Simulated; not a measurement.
# How BN absorbs and reflects light, part 2 of 2

What colour and refractive index does BN have at this level of theory? The cell comes from an older database entry, whose edges can differ from later determinations, mostly by under a per cent.

DFT, PBE, plane-wave PAW, default files, scalar-relativistic, independent-particle optical response without local fields.

So far, electronic dielectric constant ε∞, mean over x, y and z (by symmetry where fewer were run): step 3 (spectrum) 4.23.

The database entry behind the starting cell differs from later determinations by our own check (about 0.3 % short, minor phase), so it need not match the best structure at ambient conditions.

### 4. Static response with local fields

A static field by perturbation theory: the induced potential is included, and the Born charges come with it.

This step: DFT, PBE, plane-wave PAW, default files, scalar-relativistic, static field response by perturbation theory with local fields.

Contents of input.yaml:

```yaml
crystal:
  lattice:
    - [2.49824, 0.0, 0.0]
    - [-1.24912, 2.1635393048, 0.0]
    - [0.0, 0.0, 6.6357]
  atoms:
    - { symbol: "N", position: [0.6666666667, 0.3333333333, 0.25] }
    - { symbol: "N", position: [0.3333333333, 0.6666666667, 0.75] }
    - { symbol: B, position: [0.6666666667, 0.3333333333, 0.75] }
    - { symbol: B, position: [0.3333333333, 0.6666666667, 0.25] }
kpoints:
  mp_grid: { grid: [10, 10, 4] }
scf:
  occupations: { method: fixed }
hamiltonian:
  xc: pbe
  pseudopotentials: { kind: paw }
dielectric: {}
```

Command:

```bash
$ dft run input.yaml --threads 4 --pin off --max-ram 8192MiB --backend cpu --events-out ev --progress --plain --runs-dir out
```

Numbers of over 12 decimals in the logs are rounded to 6 here.

The log of the run:

```text
[...]
Crystal: 4 atoms, lattice volume = 35.866 Å³
Basis set: ecut = 420 eV, 689 PW (Γ), exchange–correlation on 36×36×96 points (8 copies of the dense FFT grid, shifted against one another)
Bands: 12, of which v1, the nominal top of the filled ones, is band 8 counted from 1 (7 counted from 0)
Symmetry: 24 space group operations
k-points: 117 of 400 (irreducible under 2 space group operations, time reversal used)
[...]
SCF iter   1: F=—  HF=-1084.800401 eV  |F-HF|=—  |Δ(HF+E_count)|=         —  Δρ=1.47e-3  dr2=2.09e-4  ethr=1.77e-3  ⟨swp⟩=5.1  Hψ=7363  notcnv=0  defer=211
[...]
SCF iter   6: F=-1084.801825 eV  HF=-1084.801825 eV  |F-HF|=1.71e-10  |Δ(HF+E_count)|=   7.95e-9  Δρ=6.10e-7  dr2=8.10e-11  ethr=1.00e-12  ⟨swp⟩=2.9  Hψ=6275  notcnv=0
SCF 1 converged in 6 iterations: F = -1084.801825 eV  dr2 = 8.10e-11
[...]
DFPT response loops at Γ: preconditioner auto → Resta (q_TF=auto, 2.385 Å⁻¹)  ε∞=3.8 (no band partly filled); β = 1.00, the filter's whole step (`scf.mixing.beta` (0.50) is not read by the response loops at its default; to damp them type it under 1.00, their step now; it binds the ground state too); Broyden in place of MSR1
── the response to a field inside a basis, on 10×10×4 k-points: an SCF that follows is theirs, and a resumed run solves both again ──
Bands: 9, of which v1, the nominal top of the filled ones, is band 8 counted from 1 (7 counted from 0)
k-points: 60 of 400 (irreducible under 8 space group operations)
[...]
Eigensolver: Dense (60 Hₖ)
SCF iter   1: F=—  HF=-1084.806169 eV  |F-HF|=—  |Δ(HF+E_count)|=         —  Δρ=3.74e-4  dr2=7.02e-6  ethr=1.00e-1
[...]
SCF iter   4: F=-1084.806180 eV  HF=-1084.806180 eV  |F-HF|=2.55e-9  |Δ(HF+E_count)|=   3.31e-8  Δρ=6.14e-6  dr2=4.62e-9  ethr=3.73e-9
SCF 1 converged in 4 iterations: F = -1084.806180 eV  dr2 = 4.62e-9
[...]
SCF converged after 6 iterations
Free energy (F): -1084.801825 eV
[...]
Internal energy: -1084.801825 eV  (E = F + TS)
E sigma→0 (E₀):  -1084.801825 eV
Fermi energy:    4.835875 eV
[...]
--- Band table (eV; the first three rows and the last of 117) ---
  k-point 0: bands = [... 4 lower, 3.4722, 3.4722, 3.5094, 3.5094, 10.0608, 15.1420, 16.4271, 16.4271]
  k-point 1: bands = [... 4 lower, 3.4778, 3.4778, 3.5035, 3.5035, 10.7627, 14.2440, 16.4450, 16.4450]
  k-point 2: bands = [... 4 lower, 3.4903, 3.4903, 3.4903, 3.4903, 12.4359, 12.4359, 16.4878, 16.4878]
  k-point 116: bands = [... 4 lower, -0.8565, -0.8096, 3.2269, 4.1328, 10.2426, 10.7479, 15.8706, 17.3299]
--- Dielectric response (ions clamped): 3 representative field directions + reference, inside a basis on a mesh of 400 k-points (Σ response iterations 12) ---
  ε∞ (high-frequency dielectric tensor):
        4.740865     0.000000    -0.000000
        0.000000     4.740865     0.000000
       -0.000000     0.000000     2.688714
  Born effective charges Z* (e; rows j = field, columns β = displacement):
    site 0:
        -2.71124    0.00000   -0.00000
        -0.00000   -2.71124   -0.00000
        -0.00000   -0.00000   -0.74390
    site 1:
        -2.71124    0.00000   -0.00000
        -0.00000   -2.71124   -0.00000
        -0.00000   -0.00000   -0.74390
    site 2:
         2.71124   -0.00000    0.00000
         0.00000    2.71124    0.00000
         0.00000    0.00000    0.74390
    site 3:
         2.71124   -0.00000    0.00000
        -0.00000    2.71124    0.00000
         0.00000    0.00000    0.74390
  Z* charge neutrality: 2.068e-3 e pre-enforcement
  solved inside a basis spanned on kpoints, on 10×10×4 k-points, its susceptibility summed on 18×18×6: ε∞ is read to err by 1.3e-2, Z* by 9.9e-3 e (field_mesh: kpoints solves on kpoints); Z* is corrected for what the basis lacks
```

The job ended after 7.9 s (4 threads of Intel Xeon Platinum 8488C (Sapphire Rapids), shared host; peak memory 0.63 GiB; 29 s of CPU time).

Read-outs, printed or worked out from the files:

* electronic dielectric constant ε∞, mean over x, y and z (by symmetry where fewer were run): 4.057

ε∞ with local fields:

```
4.74 0.00 0.00
0.00 4.74 0.00
0.00 0.00 2.69
```

Diagonal elements. Born, by row:

```tsv
atom	Z*xx (e)	Z*yy (e)	Z*zz (e)
N1	-2.711	-2.711	-0.744
N2	-2.711	-2.711	-0.744
B3	2.711	2.711	0.744
B4	2.711	2.711	0.744
```

Mean Born charges are N -2.06 and B +2.06, against formal valences of -3 and +3. They are far from isotropic: N has -2.71, -2.71 and -0.74 along x, y and z.

### 5. Summary of results

- gap on the path: 4.26 eV
- least direct gap on the path: 4.66 eV
- electronic dielectric constant ε∞, mean over x, y and z (by symmetry where fewer were run) (independent particles): 4.23
- absorption onset, first axis (α over 10⁴ cm⁻¹, or the direct gap if that lies higher): 4.66 eV
- main peak of Im epsilon, first axis: 5.71 eV
- electronic dielectric constant ε∞, mean over x, y and z (by symmetry where fewer were run) (static response with local fields): 4.06

At this level (PBE, independent particles) BN has a mean ε∞ = 4.23 (4.06 with local fields) and n = 2.21 at 1550 nm (E ∥ x); absorption sets in near 4.7 eV, and Im ε peaks at 5.7 eV (E ∥ x). The gap is indirect (4.26 eV), so absorption without phonons can begin only at the direct gap of 4.66 eV. Lines 0.1 eV wide carry a tail of absorption under the direct gap, past the threshold already at 4.53 eV. Absorption passes 10⁴ cm⁻¹ from the direct gap on, 4.66 eV, in the ultraviolet, so the visible is passed. Distinct maxima of Im ε, read by a parabola through the highest points, lie at 5.71 eV (15) and 14.17 eV (10) for E ∥ x or y. The f-sum over the summed bands holds 13.0 of the cell's 16 electrons outside the frozen cores, 4 of which lie in bands more than 12 eV below the Fermi level, whose transitions come at higher energies. Up to 20 eV the strength has a mean oscillator energy of 10.2 eV, well above the main peak, so higher transitions carry much of it. A film 1 µm thick would pass 77 % of daylight and look colourless in transmission (x = 0.314, y = 0.331). At 1064 nm the birefringence n(z) − n(x) is -0.479: the crystal is uniaxial negative at this level. In the base spectrum excitons and phonon-assisted transitions are missing, and so are local fields; PBE gaps are as a rule too small, which pulls the onset down and ε∞ up. In the base run ε includes the program's bounded estimate of what the bands above those summed add.

[Logs are printed without paths, hosts, clocks, repeated set-up lines and the standing remarks that a program may print on its own settings, such as how far it seeks lower states.]

[Hosts, paths, dates, database ids (printed as entryN), source tags and the programs' standing remarks are cut or masked in the printed files.]
